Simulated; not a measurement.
# Magnetic state of EuMg from several starts, part 2 of 2

Aim: find out whether EuMg carries moments, and which collinear order costs least.

Plane-wave spin-polarised DFT; first run at PBEsol with U = 6 eV on Eu f; each input names its own settings.

So far, largest site moment (μB): step 2 (start 1: ferro ++) 7.04; step 3 (order 2, typed as antiferro q=(0,1/2,1/2) +−−+) 7.02.

In doubt: couplings from runs with rigid moments are approximate, which bears on exchange couplings and what follows from them.

## (4) Order 3, typed as antiferro +−

Level of this step: PBEsol with U = 6 eV on Eu f; plane-wave spin-polarised DFT, collinear, default PAW files, self-consistent single point.

A self-consistent run from these starting moments shows which magnetic state they lead to.

The input, input.yaml:

```yaml
crystal:
  lattice:
    - [5.850505, 0.0, 0.0]
    - [0.0, 4.105278, 0.0]
    - [0.0, 0.0, 5.853265]
  atoms:
    - { symbol: Eu, position: [0.75, 0.0, 0.26791], spin: 7.0 }
    - { symbol: Eu, position: [0.25, 0.0, 0.73209], spin: -7.0 }
    - { symbol: Mg, position: [0.75, 0.5, 0.77389] }
    - { symbol: Mg, position: [0.25, 0.5, 0.22611] }
magnetization:
  spin_polarized: true
kpoints:
  mp_grid: { grid: [6, 8, 6] }
hamiltonian:
  xc: pbesol
  hubbard: { sites: [{ species: Eu, l: f, u_eff: 6.0 }] }
scf:
  occupations: { method: fermi_dirac, width: 0.15 }
checkpoint:
  write: ground.run
  compress: false
  write_wavefunctions: false
  write_every: 100000
```

Launch:

```console
dft run input.yaml --threads 2 --pin off --max-ram 5120MiB --backend cpu --events-out ev --progress --plain --runs-dir out
```

Numbers of over 12 decimals in the logs are rounded to 6 here.

Output:

```text
[...]
Crystal: 4 atoms, lattice volume = 140.583 Å³
Basis set: ecut = 420 eV, 2713 PW (Γ)
Bands: 43, of which v1, the nominal top of the filled ones, is band 27 counted from 1 (26 counted from 0)
Symmetry: 4 space group operations
[...]
k-points: 80 of 288 (time reversal used)
[...]
k-point 0 ↑: bands = [... 23 lower, 4.3859, 4.6497, 6.8698, 7.0414, 7.0892, 7.5081, 7.6745, 9.6431, ... 12 higher]
  k-point 1 ↑: bands = [... 23 lower, 4.3874, 4.5845, 6.2722, 7.0414, 7.4483, 7.4820, 8.0639, 9.5485, ... 12 higher]
  k-point 2 ↑: bands = [... 23 lower, 4.3842, 4.3909, 6.2264, 7.0452, 7.4315, 7.4404, 8.4751, 9.2862, ... 12 higher]
  k-point 79 ↓: bands = [... 23 lower, 4.6578, 4.6687, 6.8404, 6.8976, 6.9755, 7.1876, 7.2621, 7.4213, ... 12 higher]
Occupation matrices written to <dir>
[key lines of the parts left out:]
SCF converged after 12 iterations (7 of them in the search for the orbital order of the open f shells)
Magnetization: 0.0000 μB (27.0000 up, 27.0000 down)
Free energy (F): -21152.962757 eV
Fermi energy:    6.859341 eV
```

The job ended after 82 s (2 threads of Arm Neoverse V2, shared host; peak memory 1 GiB; 2.7 min of CPU time).

Site moment by atom:

```
atom  site moment (μB)
 Eu1              7.05
 Eu2             -7.05
 Mg3              0.00
 Mg4              0.00
```

The run ends antiferromagnetic, with moments up to 7.05 μB, 4.09 meV an atom below the first run in free energy.

## (5) Run 4 (antiferro q=(0,0,1/2) +−−+)

The cell is doubled to 8 atoms to hold this order.

input.yaml, the sections that differ from step 4:

```yaml
crystal:
  lattice:
    - [5.850505, 0.0, 0.0]
    - [0.0, 4.105278, 0.0]
    - [0.0, 0.0, 11.70653]
  atoms:
    - { symbol: Eu, position: [0.75, 0.0, 0.133955], spin: 7.0 }
    - { symbol: Eu, position: [0.75, 0.0, 0.633955], spin: -7.0 }
    - { symbol: Eu, position: [0.25, 0.0, 0.366045], spin: -7.0 }
    - { symbol: Eu, position: [0.25, 0.0, 0.866045], spin: 7.0 }
    - { symbol: Mg, position: [0.75, 0.5, 0.386945] }
    - { symbol: Mg, position: [0.75, 0.5, 0.886945] }
    - { symbol: Mg, position: [0.25, 0.5, 0.113055] }
    - { symbol: Mg, position: [0.25, 0.5, 0.613055] }
kpoints:
  mp_grid: { grid: [6, 8, 3] }
# magnetization, hamiltonian, scf, checkpoint: as in step 4
```

Output:

```text
[...]
Crystal: 8 atoms, lattice volume = 281.167 Å³
Basis set: ecut = 420 eV, 5457 PW (Γ)
Bands: 84, of which v1, the nominal top of the filled ones, is band 54 counted from 1 (53 counted from 0)
Symmetry: 8 space group operations
[...]
k-points: 40 of 144
[...]
k-point 0 ↑: bands = [... 50 lower, 6.6915, 6.7381, 6.8419, 7.1033, 7.2110, 7.2342, 7.4062, 7.4678, ... 26 higher]
  k-point 1 ↑: bands = [... 50 lower, 6.1106, 6.4537, 6.8408, 7.2104, 7.2284, 7.4276, 7.5371, 7.5934, ... 26 higher]
  k-point 2 ↑: bands = [... 50 lower, 6.7906, 6.8521, 6.9105, 6.9835, 7.1741, 7.3728, 7.3829, 7.4729, ... 26 higher]
  k-point 39 ↓: bands = [... 50 lower, 6.0087, 6.0087, 6.5214, 6.5214, 7.0939, 7.0939, 7.1169, 7.1169, ... 26 higher]
Occupation matrices written to <dir>
[key lines of the parts left out:]
SCF converged after 14 iterations (7 of them in the search for the orbital order of the open f shells)
Magnetization: 0.0000 μB (54.0000 up, 54.0000 down)
Free energy (F): -42305.881368 eV
Fermi energy:    6.871842 eV
```

Run time: 2.3 min. Hardware: 2 threads; peak memory 1.7 GiB; 4.6 min of CPU time.

The run ends antiferromagnetic, with moments up to 7.03 μB, 1.43 meV an atom above the first run in free energy.

## (6) Ranking

Lowest of the starts tried; no proof of the ground state. Ranking, by row:

```
                 typed order        final state  order kept  energy over the lowest (meV an atom)  energy (meV a magnetic atom)  largest moment (μB)  net moment (μB a cell)  atoms
                antiferro +-  antiferromagnetic         yes                                     0                             0                7.048                       0      4
                    ferro ++      ferromagnetic         yes                                 4.086                         8.172                7.039                   14.81      4
  antiferro q=(0,0,1/2) +--+  antiferromagnetic         yes                                 5.518                         11.04                7.025                       0      8
antiferro q=(0,1/2,1/2) +--+  antiferromagnetic         yes                                 6.457                         12.91                7.015                       0      8
```

## (7) Against a Heisenberg model

Couplings from a run on the lowest state (rigid moments), the nearest shells, then any above a tenth of the largest J:

```
 pair  distance (Å)  mean J (meV)  range within the shell (meV)
Eu–Eu          3.99       -0.0107                             0
Eu–Eu          4.11          2.30                             0
Eu–Eu          4.29        -0.541                             0
Eu–Eu          5.73        -0.381                             0
Eu–Eu          5.85       -0.0885                         0.015
Eu–Eu          5.94        -0.265                             0
Eu–Eu          7.15         0.388                         0.013
Eu–Eu          8.21        0.0962                             0
```

With E = −Σ J e·e over ordered pairs, summed pair by pair out to 11.66 Å, the orders cost (meV a magnetic atom):

```
                 typed order  self-consistent  from the couplings
                antiferro +-              0.0                 0.0
                    ferro ++              8.2                 8.9
  antiferro q=(0,0,1/2) +--+             11.0                 8.5
antiferro q=(0,1/2,1/2) +--+             12.9                18.7
```

## (8) Summary of results

| Quantity | Value |
| --- | --- |
| lowest state found | antiferromagnetic (typed antiferro +−) |
| largest site moment in that state | 7.05 μB |
| net moment a cell in that state | 0 μB |
| next state | ferromagnetic, 8.17 meV a magnetic atom higher |

In words: Of the runs that finished, the antiferromagnetic state from the start «antiferro +−» lies lowest, with moments up to 7.05 μB, 8.2 meV a magnetic atom below the next, a ferromagnetic state. The moments on Eu change by no more than 1 % between the orders, so they keep their size. The couplings rank the orders otherwise than the self-consistent runs; why was not tested. These are free energies at a smearing of 0.15 eV; extrapolated to zero width the step to the next state is 11.9 meV a magnetic atom.

Caveats: The k meshes of the cells are not all equivalent, which blurs small differences. Only free energies at a smearing of 0.15 eV are compared; with states at the Fermi level the differences shift at zero width. Only 4 distinct collinear end states were compared; further patterns, canted and longer-period orders are not in the ranking. The cell is a computed entry of a database, at its computed volume; whether it is the phase that this substance takes at low temperature was not checked, so the results belong to this structure alone. The 4f shell is half filled, so it carries no orbital moment to first order.

[Logs and program files are shortened in this print: banners, set-up blocks, solver, clock and traceback lines can be left out without a mark of their own.]

[Logs are printed without paths, hosts, clocks, repeated set-up lines and the standing remarks that a program may print on its own settings, such as how far it seeks lower states.]

[Hosts, paths, dates, database ids (printed as entryN), source tags and the programs' standing remarks are cut or masked in the printed files.]

[Where a cell is said to come from a database of computed structures, the database is the Materials Project.]
